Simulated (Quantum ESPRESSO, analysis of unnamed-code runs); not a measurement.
# Vibrations at H_C in MgB2C2 (Pnnm) from displaced atoms (Quantum ESPRESSO), part 2 of 2

Aim: the highest vibrational modes at H_C in MgB2C2 (Pnnm), charge 0, from forces under small displacements. Model: a cell of 60 host atoms with 1 C taken out and 1 H put in.

Quantum ESPRESSO 7.5; Quantum ESPRESSO plane-wave DFT, LDA, GBRV 1.5 LDA potentials; relaxation and finite-displacement force constants of a defect supercell.

So far: The structure; Relaxation.

## Step 2: Relaxation (continued)

Level of this step: Quantum ESPRESSO plane-wave DFT, LDA, GBRV 1.5 LDA potentials; relaxation of all atoms of a defect supercell at fixed charge in a uniform background (Quantum ESPRESSO).

Relaxation path (22 of 47):

| step | energy less that of the first step (eV) |
| --- | --- |
| 0 | 0.0000 |
| 2 | -0.8428 |
| 4 | -1.0017 |
| 7 | -1.1253 |
| 9 | -1.2620 |
| 11 | -1.4077 |
| 13 | -1.5231 |
| 15 | -1.5893 |
| 18 | -1.6534 |
| 20 | -1.7042 |
| 22 | -1.7788 |
| 24 | -1.8609 |
| 26 | -1.9494 |
| 28 | -1.9921 |
| 31 | -2.0238 |
| 33 | -2.0304 |
| 35 | -2.0330 |
| 37 | -2.0345 |
| 39 | -2.0354 |
| 42 | -2.0362 |
| 44 | -2.0365 |
| 46 | -2.0367 |

The atoms that moved most (Å):

| atom | dx | dy | dz | length |
| --- | --- | --- | --- | --- |
| H34 | 0.779 | 1.363 | -0.110 | 1.574 |
| Mg22 | -0.184 | 0.033 | 0.146 | 0.238 |
| B49 | -0.123 | -0.104 | 0.085 | 0.182 |
| B29 | -0.110 | -0.075 | -0.091 | 0.161 |
| B28 | -0.088 | 0.087 | -0.013 | 0.125 |
| Mg43 | -0.102 | -0.053 | -0.019 | 0.117 |
| C18 | 0.020 | -0.095 | -0.013 | 0.098 |
| B26 | -0.002 | -0.088 | 0.026 | 0.091 |

First to last step the energy falls by 2.037 eV; the largest move, 1.57 Å, is that of H34.

## Step 3: Displaced atoms

Forces at +u and −u give one row of force constants by a central difference; the threshold is tighter, since small differences of forces are read.

3 atoms, the light atom and those nearest to it (Mg22, B28 and H34) are moved by ±0.015 Å along x, y and z, one at a time: 18 runs. The first:

pw.in

```
&CONTROL
  calculation = 'scf'
  prefix = 'pwscf'
  outdir = './tmp'
  pseudo_dir = './pseudo'
  tprnfor = .true.
  disk_io = 'low'
/
&SYSTEM
  ibrav = 0
  nat = 60
  ntyp = 4
  ecutwfc = 45
  ecutrho = 360
  nbnd = 151
  occupations = 'smearing'
  smearing = 'fd'
  degauss = 0.00073499
  nspin = 2
  starting_magnetization(1) = 0.05
  starting_magnetization(2) = 0.1667
  starting_magnetization(3) = 0.125
  starting_magnetization(4) = 0.5
  tot_magnetization = 1
  nosym = .true.
/
&ELECTRONS
  conv_thr = 1d-09
  electron_maxstep = 100
  mixing_beta = 0.3
  startingpot = 'file'
  startingwfc = 'file'
/
ATOMIC_SPECIES
Mg    24.3050 mg_lda_v1.4.uspp.F.UPF
B     10.8100 b_lda_v1.4.uspp.F.UPF
C     12.0110 c_lda_v1.2.uspp.F.UPF
H      1.0080 h_lda_v1.4.uspp.F.UPF
CELL_PARAMETERS angstrom
   4.5850604270    7.0617705652    0.0000000000
  -4.5850604270    7.0617705652    0.0000000000
   0.0000000000    0.0000000000    8.2394212270
ATOMIC_POSITIONS angstrom
Mg    -2.2928702408    3.5288499296    1.3766439756
Mg     2.2748136511    3.5298440890    1.3812176706
[... 21 atom lines left out ...]
Mg     0.0226602115    7.0724643940    2.7562269679
[... 3 atom lines left out ...]
B      0.4906246496    9.1346095138    4.1193372522
B     -1.9085389393    8.5087325492    2.5518560475
[... 4 atom lines left out ...]
H     -0.4183312977    9.9860602167    4.1176732482
[... 9 atom lines left out ...]
Mg     0.0279830721    7.0741599829    5.4814410172
[... 4 atom lines left out ...]
B     -1.9015781424    8.5282011087    5.6833055374
[... 10 atom lines left out ...]
C      1.2447139883    9.0181256173    5.4939366236
K_POINTS gamma
```

Command:

```sh
$ OMP_NUM_THREADS=1 mpirun -n 4 pw.x -in pw.in > pw.out
```

Output:

```text
[shortened: banners, details of potentials and solvers, and blank lines are left out]
[banner, memory and clock lines left out]
     gamma-point specific algorithms are used
     one sub-group per band group will be used
     bravais-lattice index     =            0
     lattice parameter (alat)  =      15.9109  a.u.
     unit-cell volume          =    3600.6588 (a.u.)^3
     number of atoms/cell      =           60
     number of atomic types    =            4
     number of electrons       =       285.00 (up: 143.00, down: 142.00)
     number of Kohn-Sham states=          151
     kinetic-energy cutoff     =      45.0000  Ry
     charge density cutoff     =     360.0000  Ry
     scf convergence threshold =      1.0E-09
     mixing beta               =       0.3000
     number of iterations used =            8  plain     mixing
     Exchange-correlation=  SLA  PZ   NOGX NOGC
                           (   1   1   0   0   0   0   0)
     crystal axes: (cart. coord. in units of alat)
[...]
total energy              =   -1920.78927272 Ry
     estimated scf accuracy    <       0.13278197 Ry
     total magnetization       =     1.00 Bohr mag/cell
[...]
iteration # 13     ecut=    45.00 Ry     beta= 0.30
[...]
k = 0.0000 0.0000 0.0000 (  9170 PWs)   bands (ev):
   -66.6877 -66.5287 -66.5237 -66.4535 -66.4419 -66.4368 -66.4249 -66.4156
[...]
k = 0.0000 0.0000 0.0000 (  9170 PWs)   bands (ev):
   -66.6880 -66.5281 -66.5232 -66.4535 -66.4416 -66.4365 -66.4243 -66.4155
[...]
the spin up/dw Fermi energies are     9.2066    8.5944 ev
!    total energy              =   -1920.77157647 Ry
     estimated scf accuracy    <          4.4E-10 Ry
[...]
total magnetization       =     1.00 Bohr mag/cell
     absolute magnetization    =     1.14 Bohr mag/cell
     convergence has been achieved in  13 iterations
     Forces acting on atoms (cartesian axes, Ry/au):
     atom    1 type  1   force =    -0.00004797   -0.00011154    0.00003205
[...]
Total force =     0.004752     Total SCF correction =     0.000068
```

Force on H34 when it is itself moved (eV/Å):

| move | Fx | Fy | Fz |
| --- | --- | --- | --- |
| −x | 0.1724 | -0.1171 | 0.0038 |
| +x | -0.1800 | 0.1254 | 0.0032 |
| −y | -0.1267 | 0.1257 | 0.0034 |
| +y | 0.1157 | -0.1211 | 0.0036 |
| −z | -0.0009 | -0.0005 | 0.0365 |
| +z | -0.0015 | -0.0003 | -0.0295 |

## Step 4: The modes

The force constants among the moved atoms are symmetrised, corrected on the diagonal by the sum over all atoms, weighted by the masses and diagonalised.

Frequencies (cm⁻¹): 191, 330, 344, 486, 595, 725, 769, 928, 2280.

The highest, neighbours within 1.3 cm⁻¹ together:

| mode (cm⁻¹) | modes | mostly on | share |
| --- | --- | --- | --- |
| 2280 | 1 | H34 | 0.94 |
| 928 | 1 | B28 | 0.80 |
| 769 | 1 | H34 | 0.62 |
| 725 | 1 | H34 | 0.80 |
| 595 | 1 | B28 | 0.83 |
| 486 | 1 | B28 | 0.74 |
| 344 | 1 | Mg22 | 1.00 |
| 330 | 1 | Mg22 | 1.00 |

With one mass changed (modes that lie mostly on that atom and can be followed):

| atom | new mass (u) | mode (cm⁻¹) | with the new mass (cm⁻¹) | old over new |
| --- | --- | --- | --- | --- |
| H34 | 2.014 | 2280 | 1662 | 1.372 |
| H34 | 2.014 | 725 | 528 | 1.371 |

## Step 5: Summary of results

| Item | Value |
| --- | --- |
| atoms displaced | 3 |
| highest modes | 2280, 928, 769, 725 cm⁻¹ |
| highest mode lies on | H34, share 0.94 |

The highest mode lies at 2280 cm⁻¹, with a share of 0.94 on H34. In the relaxed cell the nearest neighbours of H34 are B28 at 1.25 Å, Mg22 at 1.99 Å and B26 at 2.16 Å. Whether the electrons beyond those of H⁺ bind to the hydrogen or fill the cell's lowest conduction state wasn't tested here. A mass of 2.01 u on H34 moves the 2280 cm⁻¹ mode to 1662 cm⁻¹, a ratio of 1.372 against 1.414 for the atom alone on a fixed wall. The host's spectrum isn't part of this session; modes inside it are discrete here only because the other atoms are held. Limits: harmonic modes at zero temperature, one cell at the zone centre, and LDA's own bond lengths, which move frequencies by a few per cent; hydrogen in a bridge or a short hydrogen bond is strongly anharmonic, and modes on the outer displaced atoms depend on the cut.

[Logs are printed without paths, hosts, clocks, repeated set-up lines and the standing remarks that a program may print on its own settings, such as how far it seeks lower states.]

[Hosts, paths, dates, database ids (printed as entryN), source tags and the programs' standing remarks are cut or masked in the printed files.]
